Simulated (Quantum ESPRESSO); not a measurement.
**The valence band of TiS2 as photoemission sees it**

Aim: the valence spectrum of TiS2 from He I to hard X-rays, and which orbitals make each feature.

Main program and level: Quantum ESPRESSO 7.5; DFT, PBE, plane waves, ultrasoft GBRV pseudopotentials, scalar-relativistic, in the first sound run; inputs show where later runs differ.

Report form: the programs' logs are mostly left out.

The database entry behind the starting cell is an old determination (1949), so it need not match the best structure at ambient conditions.

**1. The starting structure**

The structure is trigonal, space group P-3m1 (No. 164). Conventional cell: a = 3.412 Å, b = 3.412 Å, c = 5.695 Å, α = 90.00°, β = 90.00°, γ = 120.00°. Nearest to Ti lie 6 S at 2.43 Å. S has 3 Ti at 2.43 Å nearest. Farther neighbours and most contacts between anions are not listed.

As a file:

```cif
data_structure
_symmetry_space_group_name_H-M 'P-3m1'
_symmetry_Int_Tables_number 164
_cell_length_a 3.4120
_cell_length_b 3.4120
_cell_length_c 5.6950
_cell_angle_alpha 90.000
_cell_angle_beta 90.000
_cell_angle_gamma 120.000
_cell_volume 57.42
loop_
_atom_site_label
_atom_site_type_symbol
_atom_site_symmetry_multiplicity
_atom_site_Wyckoff_symbol
_atom_site_fract_x
_atom_site_fract_y
_atom_site_fract_z
_atom_site_occupancy
Ti1 Ti 1 a 0.00000 0.00000 0.00000 1
S1 S 2 d 0.66667 0.33333 0.75000 1
```

**2. The base run: self-consistent run**

First the self-consistent run; potential, DOS and bands follow from it in later steps.

scf.in

```
&control
  calculation = 'scf'
  prefix = 'pes'
  outdir = './tmp'
  pseudo_dir = './pp'
  tprnfor = .true.
  tstress = .true.
/
&system
  ibrav = 0
  nat = 3
  ntyp = 2
  ecutwfc = 40.0
  ecutrho = 200.0
  occupations = 'smearing'
  nbnd = 22
  smearing = 'fd'
  degauss = 0.00147
/
&electrons
  conv_thr = 1.8e-08
  mixing_beta = 0.5
  electron_maxstep = 120
/
ATOMIC_SPECIES
Ti 47.8670 ti_pbe_v1.4.uspp.F.UPF
S 32.0600 s_pbe_v1.4.uspp.F.UPF
CELL_PARAMETERS angstrom
 3.412000000 0.000000000 0.000000000
 -1.706000000 2.954878678 0.000000000
 0.000000000 0.000000000 5.695000000
ATOMIC_POSITIONS crystal
Ti 0.000000000 0.000000000 0.000000000
S 0.666666667 0.333333333 0.750000000
S 0.333333333 0.666666667 0.250000000
K_POINTS automatic
12 12 6 0 0 0
```

On the command line:

```
$ OMP_NUM_THREADS=1 mpirun -n 4 pw.x -nk 4 -in scf.in > scf.out
```

Run time: 10 s. Hardware: 4 MPI ranks of Intel Xeon Platinum 8488C (Sapphire Rapids), shared host; 39 s of CPU time.

This step gave:

```yaml
free_energy: -2282.1044 eV
fermi_energy: 7.816 eV
pressure: 0.4160 GPa
```

The run ends at a pressure of 0.42 GPa, with forces up to 0.15 eV/Å.

**3. The base run: levels for the DOS**

The levels for the density of states are solved on the fixed potential, without another SCF cycle.

nscf.in, as its differences from scf.in of step 2:

```diff
@@ -1,3 +1,3 @@
 &control
-  calculation = 'scf'
+  calculation = 'nscf'
   prefix = 'pes'
@@ -5,4 +5,3 @@
   pseudo_dir = './pp'
-  tprnfor = .true.
-  tstress = .true.
+  verbosity = 'high'
 /
@@ -23,2 +22,3 @@
   electron_maxstep = 120
+  diago_full_acc = .true.
 /
@@ -36,2 +36,2 @@
 K_POINTS automatic
-12 12 6 0 0 0
+12 12 8 0 0 0
```

On the command line:

```
$ OMP_NUM_THREADS=1 mpirun -n 4 pw.x -nk 4 -in nscf.in > nscf.out
```

The job ended after 12 s (4 MPI ranks).

Numbers from this step:

```yaml
fermi_energy: 7.811 eV
```

**4. Projected DOS and spectra**

projwfc.x splits the states by atom and shell, which the spectra need, since each shell has its own cross section.

projwfc.in

```
&projwfc
  prefix = 'pes'
  outdir = './tmp'
  filpdos = 'pes'
  ngauss = 0
  degauss = 0.00735
  DeltaE = 0.05
  Emin = -20.19
  Emax = 19.81
/
```

On the command line:

```
$ OMP_NUM_THREADS=1 mpirun -n 4 projwfc.x -nk 4 -in projwfc.in > projwfc.out
```

Elapsed: 1.6 s, on 4 MPI ranks; 5.7 s of CPU time.

This step gave:

* zero of energy: Fermi level
* share of occupied states in no projected shell: 0.0116 of the occupied states in the window
* DOS at the Fermi level: 0.4293 states/eV/cell

The DOS has structure finer than the step of the table below, so its rows give means over 1 eV, whole bins alone (the curve runs from -15.4 to 9.17 eV). Peaks (eV: height): total -11.9: 6.72, -2.7: 8.11, 1.6: 6.37, 3.2: 3.94; S 3p -4.3: 3.13, -2.7: 5.3, -1.4: 2.53, 3.3: 1.42; Ti 3d -2.7: 2.56, 0.7: 2.54, 1.6: 5.47, 3.1: 2.35; S 3s -11.9: 6.23; Ti 4s -13.1: 0.204, 7.3: 0.385, 7.9: 0.369, 8.5: 0.462.

* holds the states left over by the projection beside any projected weight of its own. Table of DOS by E, zero at the Fermi level; means over each step; values in states/eV/cell:

```
E (eV)   total     S 3p    Ti 3d     S 3s    Ti 4s   Ti 4p*
   -14  0.0750   9.2e-4   2.0e-5   0.0501   0.0239   8.0e-5
   -13   0.842   0.0261  0.00502    0.638    0.169  0.00380
   -12    3.08   0.0523    0.124     2.81   0.0760   0.0175
   -11  8.7e-6        0        0   8.2e-6        0        0
   -10       0        0        0        0        0        0
    -9       0        0        0        0        0        0
    -8       0        0        0        0        0        0
    -7       0        0        0        0        0        0
    -6  6.2e-4   4.5e-4   7.4e-5   7.7e-6   8.0e-5   4.7e-6
    -5    1.24    0.937    0.154   0.0262    0.112   0.0157
    -4    2.53     1.99    0.337   0.0677   0.0915   0.0487
    -3    3.87     2.67     1.02   0.0544   0.0475   0.0739
    -2    2.57     2.03    0.420   0.0483   0.0214   0.0516
    -1    1.57     1.30    0.218   0.0161  0.00353   0.0317
     0   0.831    0.272    0.502  0.00813  0.00561   0.0425
     1    2.69    0.429     2.14   0.0124   0.0114    0.102
     2    2.69    0.343     2.28  0.00598   0.0216   0.0431
     3    2.52    0.837     1.51   0.0437  0.00405    0.124
     4    1.48    0.487    0.898   0.0390  0.00729   0.0506
     5  4.8e-4   1.4e-5   1.3e-5        0   1.5e-5   4.4e-4
     6   0.258  0.00786  0.00486  0.00175   0.0137    0.230
     7    1.59   0.0913   0.0318   0.0236    0.237     1.20
     8    2.17    0.121   0.0508   0.0528    0.333     1.62
```

This run's widths, added to any smearing of the DOS itself: Gaussian 0.45 eV, Lorentzian 0.2 eV. Intensity against binding energy, zero at the Fermi level; values in % of the maximum within 13 eV:

```
binding energy (eV)  21.2 eV  40.8 eV  900 eV  1486.7 eV  5950 eV
                 -1    0.864    0.629   0.348      0.220   0.0762
                  0     5.88     4.47    2.18       1.31    0.339
                  1     33.1     19.9    12.6       7.65     1.96
                  2     55.2     38.0    21.4       13.2     3.89
                  3     78.3     73.2    28.5       17.3     4.92
                  4     50.6     31.3    20.9       13.4     4.88
                  5     25.8     15.6    10.9       7.15     2.96
                  6     1.75     1.21   0.803      0.547    0.260
                  7    0.669    0.539   0.397      0.299    0.189
                  8    0.382    0.387   0.352      0.296    0.233
                  9    0.252    0.384   0.450      0.413    0.372
                 10    0.180    0.582   0.847      0.821    0.792
                 11        -     2.06    3.39       3.38     3.36
                 12        -     58.3    98.1       98.1     98.1
                 13        -     11.4    21.5       21.6     21.9
                 14        -     1.36    2.49       2.49     2.53
                 15        -    0.336   0.546      0.539    0.533
```

Maxima picked by a test of local sharpness, so broad peaks and shoulders can be missing; peaks within 0.45 eV of a curve's cut are left out. Valence peaks, by row:

```
photon energy (eV)  binding energy (eV)  height (% of the maximum within 13 eV)  main shell  its share (%)
              21.2                4.301                                   59.55        S 3p          85.89
              21.2                2.701                                     100        S 3p          72.31
              21.2                1.651                                   56.32        S 3p          85.78
              40.8                12.05                                   59.28        S 3s          81.21
              40.8                4.301                                   35.15       Ti 3d          74.31
              40.8                2.701                                     100       Ti 3d          88.09
               900                12.05                                     100        S 3s          98.25
               900                4.301                                   24.25        S 3p          83.36
               900                2.701                                   35.66        S 3p          80.13
               900                1.651                                   21.89        S 3p          87.23
              1487                12.05                                     100        S 3s          98.79
              1487                4.301                                   15.39        S 3p           79.2
              1487                2.701                                   21.39        S 3p           80.6
              5950                12.05                                     100        S 3s          99.13
              5950                4.301                                    5.33        S 3p          46.91
              5950                2.701                                   5.828        S 3p          60.64
```

The intensity has structure finer than the step of the table below, so its rows give means over 1 eV, whole bins alone (the curve runs from -15.4 to 1.47 eV). Peaks (eV: height): Ti L-alpha -2.7: 99.7; S K-beta -2.7: 99.9; S K-beta, E along x -2.7: 102; S K-beta, E along y -2.7: 102; S K-beta, E along z -2.7: 95.6.

Shapes are the site's partial DOS without matrix elements, which overweights lines from ligand s bands. Intensity against emission energy less the core level's binding energy, zero at the Fermi level; means over each step; values in % of the unpolarised maximum:

```
emission energy less the core level's binding energy (eV)  Ti L-alpha  S K-beta  S K-beta, E along x  S K-beta, E along y  S K-beta, E along z  S L2,3
                                                      -14       0.154     0.479                0.440                0.440                0.558    1.58
                                                      -13        1.05      1.30                 1.16                 1.16                 1.58    15.3
                                                      -12        7.70      1.85                 1.48                 1.48                 2.59    59.1
                                                      -11       0.624     0.791                0.713                0.713                0.947    1.12
                                                      -10       0.207     0.787                0.779                0.779                0.802   0.158
                                                       -9       0.203      1.05                 1.06                 1.06                 1.03  0.0703
                                                       -8       0.269      1.57                 1.60                 1.60                 1.52  0.0411
                                                       -7       0.440      2.78                 2.86                 2.86                 2.62  0.0289
                                                       -6        1.19      7.52                 7.91                 7.91                 6.75  0.0312
                                                       -5        12.4      38.6                 40.5                 40.5                 34.9   0.599
                                                       -4        25.3      67.0                 69.6                 69.6                 61.9    1.47
                                                       -3        63.7      84.7                 85.1                 85.1                 83.9    1.22
                                                       -2        36.8      77.4                 75.6                 75.6                 81.1    1.06
                                                       -1        16.4      47.3                 43.5                 43.5                 55.0   0.371
                                                        0        4.04      13.3                 11.6                 11.6                 16.5  0.0415
```

Shapes are the site's partial DOS without matrix elements, which overweights lines from ligand s bands. Emission peaks, by row:

```
               line  energy (eV)  height (%)
         Ti L-alpha          -12        12.2
         Ti L-alpha       -4.301       28.16
         Ti L-alpha       -2.701         100
           S K-beta       -4.251       72.11
           S K-beta       -2.701         100
S K-beta, E along x       -4.251       74.99
S K-beta, E along x       -2.701       102.3
S K-beta, E along y       -4.251       74.99
S K-beta, E along y       -2.701       102.3
S K-beta, E along z       -4.301       66.78
S K-beta, E along z       -2.751       95.73
             S L2,3          -12         100
```

Recipe: projected DOS times atomic cross section and asymmetry factor (linear light, 0° from the polarisation), occupied states only, Fermi edge at 20 K, a Lorentzian width of 0.2 eV growing by 0 eV per eV of binding energy, and a resolution of 0.45 eV. Curves are cut 10 eV under the photon energy, above any shell that the free atom's threshold puts out of reach, or at the lower edge of the window: 11 eV at 21.2 eV, 15.5 eV at 40.8 eV, 15.5 eV at 900 eV, 15.5 eV at 1486.7 eV and 15.5 eV at 5950 eV. A star in tables and legends marks shells that hold the states left over by the projection (1.2 % of the filled ones), a stand-in for orbitals that the files don't project on. Matrix elements of the solid and inelastic losses aren't modelled, nor non-dipole terms, which matter above 3 keV.

How the area divides among the shells (%):

```
shell  21.2 eV  40.8 eV  900 eV  1486.7 eV  5950 eV
Ti 4s      0.2      0.9     1.7        2.2      3.8
Ti 3d     18.7     64.9     4.4        2.2      0.2
 S 3s      0.0     21.6    53.4       65.7     87.8
 S 3p     81.0     12.6    40.2       29.7      8.1
```

The DOS is smeared over a finite mesh, so a small value at the Fermi level depends on both. At the Fermi level the DOS is 0.43 states/eV a cell, and on the broadened curves Ti 3d holds 48 % of the total there.

**5. The base run: bands**

The bands are solved at chosen points on the fixed potential.

bands.in, as its differences from nscf.in of step 3:

```diff
@@ -1,3 +1,3 @@
 &control
-  calculation = 'nscf'
+  calculation = 'bands'
   prefix = 'pes'
@@ -35,3 +35,12 @@
 S 0.333333333 0.666666667 0.250000000
-K_POINTS automatic
-12 12 8 0 0 0
+K_POINTS crystal
+93
+ 0.00000000 0.00000000 0.00000000 1
+ 0.05000000 0.00000000 0.00000000 1
+ 0.10000000 0.00000000 0.00000000 1
+ 0.15000000 0.00000000 0.00000000 1
+ 0.20000000 0.00000000 0.00000000 1
+ 0.25000000 0.00000000 0.00000000 1
+ ! [... 85 more points ...]
+ 0.33333300 0.33333300 0.05000000 1
+ 0.33333300 0.33333300 0.00000000 1
```

On the command line:

```
$ OMP_NUM_THREADS=1 mpirun -n 4 pw.x -nk 4 -in bands.in > bands.out
```

Run time: 9.2 s. Hardware: 4 MPI ranks.

The electronic bands at the labelled points (eV, zero at the Fermi level; # counts the bands kept):

```
    point     #5     #6     #7     #8     #9   #10   #11   #12
        Γ  -2.77  -0.03   0.06   0.06   0.48  0.48  0.90  3.43
  halfway  -2.91  -2.60  -1.24  -0.80   0.44  1.43  1.59  3.36
        M  -2.90  -2.65  -2.63  -1.59   0.21  1.51  1.91  3.67
  halfway  -2.96  -2.87  -2.61  -2.27   0.90  1.57  1.82  3.14
        K  -4.09  -2.64  -2.64  -2.34   1.14  1.77  1.77  2.95
  halfway  -3.29  -2.62  -2.00  -0.92   0.70  1.52  1.73  2.82
        Γ  -2.77  -0.03   0.06   0.06   0.48  0.48  0.90  3.43
  halfway  -2.75  -1.18  -0.03  -0.03   0.48  0.48  1.32  3.58
        A  -2.73  -2.44  -0.11  -0.11   0.47  0.47  1.49  3.73
  halfway  -2.63  -2.62  -1.34  -1.21   0.43  1.51  1.94  2.88
        L  -2.81  -2.80  -1.26  -1.26  -0.06  1.51  1.88  3.34
  halfway  -2.94  -2.93  -2.17  -1.65   0.60  1.57  1.71  3.14
        H  -3.82  -3.02  -2.20  -2.20   1.16  1.46  1.46  3.63
  halfway  -2.73  -2.35  -2.06  -1.32   0.89  1.21  1.97  2.99
        A  -2.73  -2.44  -0.11  -0.11   0.47  0.47  1.49  3.73
jump to L  -2.81  -2.80  -1.26  -1.26  -0.06  1.51  1.88  3.34
  halfway  -2.89  -2.73  -1.88  -1.42   0.12  1.51  1.90  3.57
        M  -2.90  -2.65  -2.63  -1.59   0.21  1.51  1.91  3.67
jump to H  -3.82  -3.02  -2.20  -2.20   1.16  1.46  1.46  3.63
  halfway  -4.10  -2.63  -2.41  -2.41   1.15  1.60  1.60  3.28
        K  -4.09  -2.64  -2.64  -2.34   1.14  1.77  1.77  2.95
```

Of the bands kept, 3 cross the Fermi level on this path.

**6. With a Hubbard U: self-consistent run**

This step: DFT, PBE+U, plane waves, ultrasoft GBRV pseudopotentials, scalar-relativistic (Quantum ESPRESSO 7.5).

Semilocal functionals spread d and f electrons too much; a Hubbard U localises them.

scf.in, as its differences from that of step 2:

```diff
@@ -37 +37,3 @@
 12 12 6 0 0 0
+HUBBARD (ortho-atomic)
+U Ti-3d 4
```

On the command line:

```
$ OMP_NUM_THREADS=1 mpirun -n 4 pw.x -nk 4 -in scf.in > scf.out
```

The job ended after 14 s (4 MPI ranks; 54 s of CPU time).

This step gave:

```
free energy       : -2278.8699 eV
Fermi energy      : 8.271 eV
pressure          : 4.212 GPa
gap on the k-mesh : 0.5256 eV
```

At this level the gap is 0.53 eV on the k-mesh of the self-consistent run, which can miss the band edges.

**7. With a Hubbard U: levels for the DOS**

nscf.in, as its differences from that of step 3:

```diff
@@ -37 +37,3 @@
 12 12 8 0 0 0
+HUBBARD (ortho-atomic)
+U Ti-3d 4
```

On the command line:

```
$ OMP_NUM_THREADS=1 mpirun -n 4 pw.x -nk 4 -in nscf.in > nscf.out
```

Elapsed: 12 s, on 4 MPI ranks; 48 s of CPU time.

**8. Projected DOS and spectra**

projwfc.in, as its differences from that of step 4:

```diff
@@ -7,4 +7,4 @@
   DeltaE = 0.05
-  Emin = -20.19
-  Emax = 19.81
+  Emin = -19.73
+  Emax = 20.27
 /
```

On the command line:

```
$ OMP_NUM_THREADS=1 mpirun -n 4 projwfc.x -nk 4 -in projwfc.in > projwfc.out
```

It took 1.6 s on 4 MPI ranks; 5.8 s of CPU time.

Numbers from this step:

```
zero of energy                                 : valence-band maximum
gap from the DOS mesh                          : 0.525 eV
share of occupied states in no projected shell : 0.0121 of the occupied states in the window
```

The DOS has structure finer than the step of the table below, so its rows give means over 1 eV, whole bins alone (the curve runs from -15.5 to 8.98 eV). Peaks (eV: height): total -12.0: 6.69, -2.8: 8.1, 2.0: 6.89, 2.9: 4.64; S 3p -4.4: 3.22, -2.8: 5.19, -1.4: 2.58, 3.0: 1.58; S 3s -12.0: 6.17; Ti 3d -2.8: 2.65, 1.3: 2.66, 2.0: 6.02, 2.9: 2.90; Ti 4s -4.7: 0.207, 7.1: 0.407, 7.8: 0.357, 8.3: 0.472.

* holds the states left over by the projection beside any projected weight of its own. The DOS by E, zero at the valence-band maximum; means over each step; values in states/eV/cell:

```
E (eV)    total     S 3p     S 3s    Ti 3d    Ti 4s   Ti 4p*
   -15        0        0        0        0        0        0
   -14    0.131  0.00229   0.0866   5.2e-5   0.0423   1.6e-4
   -13    0.911   0.0313    0.696  0.00666    0.171  0.00421
   -12     2.96   0.0538     2.69    0.124   0.0656   0.0167
   -11        0        0        0        0        0        0
   -10        0        0        0        0        0        0
    -9        0        0        0        0        0        0
    -8        0        0        0        0        0        0
    -7        0        0        0        0        0        0
    -6  0.00178  0.00132   2.0e-5   1.7e-4   2.6e-4   1.5e-5
    -5     1.45     1.12   0.0332    0.145    0.131   0.0205
    -4     2.45     1.93   0.0762    0.305   0.0942   0.0470
    -3     3.93     2.70   0.0625     1.04   0.0447   0.0753
    -2     2.46     2.00   0.0513    0.335   0.0185   0.0541
    -1     1.49     1.28   0.0176    0.160  0.00349   0.0297
     0    0.229    0.200  0.00126   0.0237   1.5e-4  0.00407
     1     1.87    0.186   0.0146     1.56   0.0110    0.107
     2     4.06    0.472   0.0155     3.45   0.0259    0.101
     3     3.46     1.15   0.0553     2.13  0.00771    0.121
     4    0.588    0.202   0.0158    0.354  0.00205   0.0149
     5  0.00680   1.6e-4   3.9e-5   4.6e-5   2.9e-4  0.00626
     6    0.432   0.0152  0.00285  0.00778   0.0259    0.381
     7     1.78    0.114   0.0286   0.0370    0.280     1.32
     8     2.29    0.133   0.0564   0.0583    0.338     1.70
```

[end of part 1 of 3]

[Logs are printed without paths, hosts, clocks, repeated set-up lines and the standing remarks that a program may print on its own settings, such as how far it seeks lower states.]

[Hosts, paths, dates, database ids (printed as entryN), source tags and the programs' standing remarks are cut or masked in the printed files.]

[Maps of the electrostatic potential energy from the unnamed code leave out the sawtooth potential of an applied field or a dipole correction, so their vacuum need not be flat; work functions include it.]

[Peak lists hold at most the 14 tallest peaks of each spectrum; further lines can be left out.]
